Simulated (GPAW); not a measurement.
# A GW run on SnSe (Pnma) in GPAW, with inputs changed

A base run on SnSe (Pnma), then changed inputs.

Calculated with GPAW 26.7.0; PBE and many-body steps on it, plane waves.

The database entry behind the starting cell differs from later determinations by our own check (an axis about 0.9 % long against later determinations), so it need not match the best structure at ambient conditions.

## 1. Set-up

The structure is orthorhombic, space group Pnma (No. 62). Conventional cell: a = 11.420 Å, b = 4.190 Å, c = 4.460 Å, α = 90.00°, β = 90.00°, γ = 90.00°. Nearest to Sn lie 5 Se at 2.69 to 3.32 Å. Nearest to Se lie 5 Sn at 2.69 to 3.32 Å. Farther neighbours and most contacts between anions are not listed.

Structure file:

```xyz
8
Lattice="11.4200 0.0000 0.0000 0.0000 4.1900 0.0000 0.0000 0.0000 4.4600" Properties=species:S:1:pos:R:3 pbc="T T T"
Sn    1.4047    1.0475    0.4059
Sn    4.3053    3.1425    2.6359
Sn    7.1147    1.0475    1.8241
Sn   10.0153    3.1425    4.0541
Se    4.0769    1.0475    0.0714
Se    1.6331    3.1425    2.3014
Se    9.7869    1.0475    2.1586
Se    7.3431    3.1425    4.3886
```

The cell and positions come from the Crystallography Open Database and are kept as given unless a step says otherwise.

## 2. Base

This step: GPAW 26.7.0; G0W0 on PBE, plane waves, PAW.

G0W0 replaces the xc potential by the self-energy, built once from these orbitals. Only a window of levels is corrected, while the sums run over the empty bands that the input names.

run.py reads:

```python
import json
import numpy as np
from gpaw.mpi import world
from gpaw.response.g0w0 import G0W0

gw = G0W0('full.gpw',
    filename='gw',
    kpts=[0, 4, 12],
    bands=(38, 42),
    ecut=39,
    nbands=118,
    integrate_gamma='WS',
    ppa=True)
gw.calculate()
res = {mode: {k: v for k, v in r.items() if k != 'sigma_eskwn'}
       for mode, r in gw.all_results.items()}

if world.rank == 0:
    with open('result.json', 'w') as f:
        json.dump(res, f, default=lambda x: x.tolist())
```

On the command line:

```
mpirun -n 8 gpaw python run.py
```

Numbers of over 12 decimals in the logs are rounded to 6 here.

The log of the run:

```text
Using integrator: PointIntegrator
FrequencyGridDescriptor(from 0.000+0.000j to 0.000+27.211j eV, 2 points)
Nonperiodic BCs:  [False False False]
Using integrator: PointIntegrator
FrequencyGridDescriptor(from 0.000+0.000j to 0.000+27.211j eV, 2 points)
Nonperiodic BCs:  [False False False]
  ___  _ _ _
 |   || | | |
 | | || | | |
 |__ ||_____|
 |___|

BZ k-points: Symmetries present (total): 2

  [... matrices ...]
32 k-points: 2 x 4 x 4 Monkhorst-Pack grid + [1/4,1/8,1/8]
20 k-points in the irreducible part of the Brillouin zone
       k-points in crystal coordinates                weights
   0:     0.00000000    0.00000000    0.00000000          1/32
   1:     0.00000000    0.00000000    0.25000000          2/32
   2:     0.00000000    0.00000000    0.50000000          1/32
   3:     0.00000000    0.25000000   -0.25000000          2/32
   4:     0.00000000    0.25000000    0.00000000          2/32
   5:     0.00000000    0.25000000    0.25000000          2/32
   6:     0.00000000    0.25000000    0.50000000          2/32
   7:     0.00000000    0.50000000    0.00000000          1/32
   8:     0.00000000    0.50000000    0.25000000          2/32
   9:     0.00000000    0.50000000    0.50000000          1/32
          ...
  19:     0.50000000    0.50000000    0.50000000          1/32

Distributing spins, k-points and bands (1 x 3 x 4) over 8 processes
Number of blocks: 1

Quasi particle states:
k-points (IBZ indices): [0, 4, 12]
Band range: (38, 42)
  [... matrices ...]
Computational parameters:
Plane wave cut-off: 39 eV
Number of bands: 118
Coulomb cutoff: None
Broadening: 0.1 eV

fxc modes: GW
Kernel: RPA
Using Godby-Needs plasmon-pole approximation:
  Fitting energy: i*E0, E0 = 1.000 Hartree
Summing all q:

Calculating screened Coulomb potential
No Coulomb truncation
FrequencyGridDescriptor(from 0.000+0.000j to 0.000+27.211j eV, 2 points)
Removing empty qpoint cache files...

Calculating chi0 body with:
    Ground state adapter containing:
    Number of spins: 1
    Number of kpoints: 32
    Number of irreducible kpoints: 20
    Number of completely occupied states: 40
    Number of partially occupied states: 40
    Occupied states memory: 17.2265625 M / cpu

    Linear response parametrization:
    q_c: [0.0, 0.0, 0.0]
    Number of frequency points: 2
    Planewave cutoff: 39.0
    Number of bands: 118
    Number of planewaves: 115
    Broadening (eta): 1e-06
    comm.size: 8
    kncomm.size: 8
    blockcomm.size: 1

    Memory estimate of potentially large arrays:
        chi0_wGG: 0.403595 M / cpu
Integrating chi0 body.

Symmetries of q_c:
    Direct symmetries (Uq -> q): 2
    Indirect symmetries (TUq -> q): 0
In total 2 allowed symmetries.

  [... matrices ...]
20 groups of equivalent kpoints. 37.5% reduction.

Integral kind: response function
Integrating chi0 head and wings.

Symmetries of q_c:
    Direct symmetries (Uq -> q): 2
    Indirect symmetries (TUq -> q): 0
In total 2 allowed symmetries.

  [... matrices ...]
20 groups of equivalent kpoints. 37.5% reduction.

Integral kind: response function wings

Calculating chi0 body with:
    Ground state adapter containing:
    Number of spins: 1
    Number of kpoints: 32
    Number of irreducible kpoints: 20
    Number of completely occupied states: 40
    Number of partially occupied states: 40
    Occupied states memory: 17.2265625 M / cpu

    Linear response parametrization:
[... the further q-points ...]

Results:
f:      Occupation numbers
eps:     KS-eigenvalues [eV]
vxc:     KS vxc [eV]
exx:     Exact exchange [eV]
sigma:   Self-energies [eV]
dsigma:  Self-energy derivatives
Z:       Renormalization factors
qp:      QP-energies [eV]

k-point 0 (0): (0.000, 0.000, 0.000)                GW
band       f     eps     vxc     exx   sigma  dsigma       Z      qp
                                                                   GW
  38   1.000   5.186 -14.422 -16.256   2.177  -0.281   0.781   5.454
  39   1.000   5.403 -14.702 -16.384   2.103  -0.277   0.783   5.732
  40   0.000   6.747 -11.714  -8.401  -2.592  -0.250   0.800   7.323
  41   0.000   8.911 -12.603  -8.389  -3.264  -0.263   0.792   9.664

k-point 1 (4): (0.000, 0.250, 0.000)                GW
band       f     eps     vxc     exx   sigma  dsigma       Z      qp
                                                                   GW
  38   1.000   5.178 -14.655 -16.501   2.215  -0.280   0.781   5.466
  39   1.000   5.662 -15.002 -15.761   1.388  -0.265   0.790   6.159
[...]
k-point 2 (12): (0.500, 0.000, 0.500)                GW
band       f     eps     vxc     exx   sigma  dsigma       Z      qp
                                                                   GW
[...]
39   1.000   5.678 -14.753 -15.330   1.200  -0.263   0.792   6.172
  40   0.000   7.209 -12.427  -9.395  -2.280  -0.254   0.798   7.810
  41   0.000   7.209 -12.427  -9.395  -2.280  -0.254   0.798   7.810
```

It took 3.4 min on 8 MPI ranks of Arm Neoverse V1, shared host; peak memory 4.2 GiB.

This step gave:

| Property | Result |
| --- | --- |
| G0W0 gap on the points computed | 1.151 eV |
| least direct G0W0 gap on the computed points | 1.327 eV |
| Z at the valence top | 0.7920 |
| Z at the conduction bottom | 0.8003 |
| starting gap on the mesh | 1.068 eV |
| k of the valence top | 0.5, 0, 0.5 |
| k of the conduction bottom | 0, 0, 0 |

The gap on the mesh goes from 1.07 eV to 1.15 eV, a correction of +0.08 eV.

## 3. Fit frequency of the plasmon pole

Changes to run.py since step 2:

```diff
@@ -9,6 +9,7 @@
     bands=(38, 42),
-    ecut=39,
-    nbands=118,
+    ecut=52,
+    nbands=181,
     integrate_gamma='WS',
-    ppa=True)
+    ppa=True,
+    E0=15.0)
 gw.calculate()
```

On the command line:

```
mpirun -n 8 gpaw python run.py
```

The log of the run:

```text
Using integrator: PointIntegrator
FrequencyGridDescriptor(from 0.000+0.000j to 0.000+15.000j eV, 2 points)
Nonperiodic BCs:  [False False False]
Using integrator: PointIntegrator
FrequencyGridDescriptor(from 0.000+0.000j to 0.000+15.000j eV, 2 points)
Nonperiodic BCs:  [False False False]
  ___  _ _ _
 |   || | | |
 | | || | | |
 |__ ||_____|
 |___|

BZ k-points: Symmetries present (total): 2

  [... matrices ...]
32 k-points: 2 x 4 x 4 Monkhorst-Pack grid + [1/4,1/8,1/8]
20 k-points in the irreducible part of the Brillouin zone
       k-points in crystal coordinates                weights
   0:     0.00000000    0.00000000    0.00000000          1/32
   1:     0.00000000    0.00000000    0.25000000          2/32
   2:     0.00000000    0.00000000    0.50000000          1/32
[...]
9:     0.00000000    0.50000000    0.50000000          1/32
          ...
  19:     0.50000000    0.50000000    0.50000000          1/32

Distributing spins, k-points and bands (1 x 3 x 4) over 8 processes
Number of blocks: 1

Quasi particle states:
k-points (IBZ indices): [0, 4, 12]
Band range: (38, 42)
  [... matrices ...]
Computational parameters:
Plane wave cut-off: 52 eV
Number of bands: 181
Coulomb cutoff: None
Broadening: 0.1 eV

fxc modes: GW
Kernel: RPA
Using Godby-Needs plasmon-pole approximation:
  Fitting energy: i*E0, E0 = 0.551 Hartree
Summing all q:

Calculating screened Coulomb potential
No Coulomb truncation
FrequencyGridDescriptor(from 0.000+0.000j to 0.000+15.000j eV, 2 points)
Removing empty qpoint cache files...

Calculating chi0 body with:
    Ground state adapter containing:
    Number of spins: 1
    Number of kpoints: 32
    Number of irreducible kpoints: 20
    Number of completely occupied states: 40
[...]
chi0_wGG: 1.090118 M / cpu
Integrating chi0 body.

Symmetries of q_c:
    Direct symmetries (Uq -> q): 2
    Indirect symmetries (TUq -> q): 0
In total 2 allowed symmetries.

  [... matrices ...]
20 groups of equivalent kpoints. 37.5% reduction.

Integral kind: response function
Integrating chi0 head and wings.

Symmetries of q_c:
    Direct symmetries (Uq -> q): 2
    Indirect symmetries (TUq -> q): 0
In total 2 allowed symmetries.

  [... matrices ...]
20 groups of equivalent kpoints. 37.5% reduction.

Integral kind: response function wings

Calculating chi0 body with:
    Ground state adapter containing:
    Number of spins: 1
    Number of kpoints: 32
    Number of irreducible kpoints: 20
    Number of completely occupied states: 40
    Number of partially occupied states: 40
    Occupied states memory: 17.2265625 M / cpu

    Linear response parametrization:
[... the further q-points ...]

Results:
f:      Occupation numbers
eps:     KS-eigenvalues [eV]
vxc:     KS vxc [eV]
exx:     Exact exchange [eV]
sigma:   Self-energies [eV]
dsigma:  Self-energy derivatives
Z:       Renormalization factors
qp:      QP-energies [eV]

k-point 0 (0): (0.000, 0.000, 0.000)                GW
band       f     eps     vxc     exx   sigma  dsigma       Z      qp
                                                                   GW
  38   1.000   5.186 -14.422 -16.256   1.935  -0.305   0.766   5.263
  39   1.000   5.403 -14.702 -16.384   1.847  -0.302   0.768   5.530
  40   0.000   6.747 -11.714  -8.401  -2.837  -0.271   0.787   7.121
[...]
k-point 1 (4): (0.000, 0.250, 0.000)                GW
band       f     eps     vxc     exx   sigma  dsigma       Z      qp
                                                                   GW
[...]
k-point 2 (12): (0.500, 0.000, 0.500)                GW
band       f     eps     vxc     exx   sigma  dsigma       Z      qp
                                                                   GW
[...]
40   0.000   7.209 -12.427  -9.395  -2.531  -0.276   0.784   7.602
  41   0.000   7.209 -12.427  -9.395  -2.531  -0.276   0.784   7.602
```

Elapsed: 4.2 min, on 8 MPI ranks; peak memory 4.2 GiB; 33 min of CPU time.

Numbers from this step:

| Quantity | Value |
| --- | --- |
| G0W0 gap on the points computed | 1.166 eV |
| least direct G0W0 gap on the computed points | 1.370 eV |
| Z at the valence top | 0.7774 |
| Z at the conduction bottom | 0.7870 |
| starting gap on the mesh | 1.068 eV |
| k of the valence top | 0.5, 0, 0.5 |
| k of the conduction bottom | 0, 0, 0 |

Against G0W0 in GPAW (2×4×4 mesh, 118 bands, screening to 39 eV, Godby-Needs plasmon pole), the gap moves by +0.015 eV.

## 4. Unknown treatment of q = 0

Changes to run.py since step 3:

```diff
@@ -11,5 +11,4 @@
     nbands=181,
-    integrate_gamma='WS',
-    ppa=True,
-    E0=15.0)
+    integrate_gamma='analytic',
+    ppa=True)
 gw.calculate()
```

On the command line:

```
mpirun -n 8 gpaw python run.py
```

The log of the run:

```text

--- the script ended with ---
KeyError: 'analytic'
```

It took 12 s on 8 MPI ranks; peak memory 0.9 GiB.

The run stopped with an error after 12 s.

The fault put into this input: unknown treatment of q = 0.

## 5. The runs together

Times are wall times on 8 MPI ranks of Arm Neoverse V1, shared host, good to a factor of about two.

| run | mesh | bands | screening cutoff (eV) | DFT gap (eV) | gap on the mesh (eV) | direct (eV) | time |
| --- | --- | --- | --- | --- | --- | --- | --- |
| base | 2×4×4 | 118 | 39 | 1.068 | 1.151 | 1.327 | 3.4 min |
| fit frequency of the plasmon pole | 2×4×4 | 181 | 52 | 1.068 | 1.166 | 1.370 | 4.2 min |

## 6. Results

```json
{"base": "1.151 eV", "fit frequency of the plasmon pole": "1.166 eV", "known limits": "not at the basis limit; no spin-orbit coupling; coarse k mesh"}
```

Fit frequency of the plasmon pole: +0.015 eV against base (keys changed: ecut_chi, nbands and E0; the shift is their joint effect). Bands and cutoff are finite, so the gap is not at the basis limit. The miss can reach some tenths of an eV and take either sign; the mesh is an error of its own. These stock PAW sets were not made for GW; the filled d or f shell of Se lies in the frozen core, which bears on start and correction. In the G0W0 runs levels were corrected at 3 k points alone, so a gap called «on the mesh» is the least over those, and an edge elsewhere would be missed. A denser mesh or path gives a starting gap of 0.53 eV: the GW mesh misses a band edge, so its gaps are not the fundamental one. The 2×4×4 mesh is coarse for this cell, which bears on the long-range parts of exchange and screening. The many-body steps are scalar-relativistic: spin-orbit coupling is not in them.

[Paths, hosts, dates, memory and timing lines, banners, echoed tables and standing remarks are left out of the program output.]

[Logs are printed without paths, hosts, clocks, repeated set-up lines and the standing remarks that a program may print on its own settings, such as how far it seeks lower states.]

[Runs of the session that timed out or met a known fault of the program may be left out.]

[Hosts, paths, dates, database ids (printed as entryN), source tags and the programs' standing remarks are cut or masked in the printed files.]
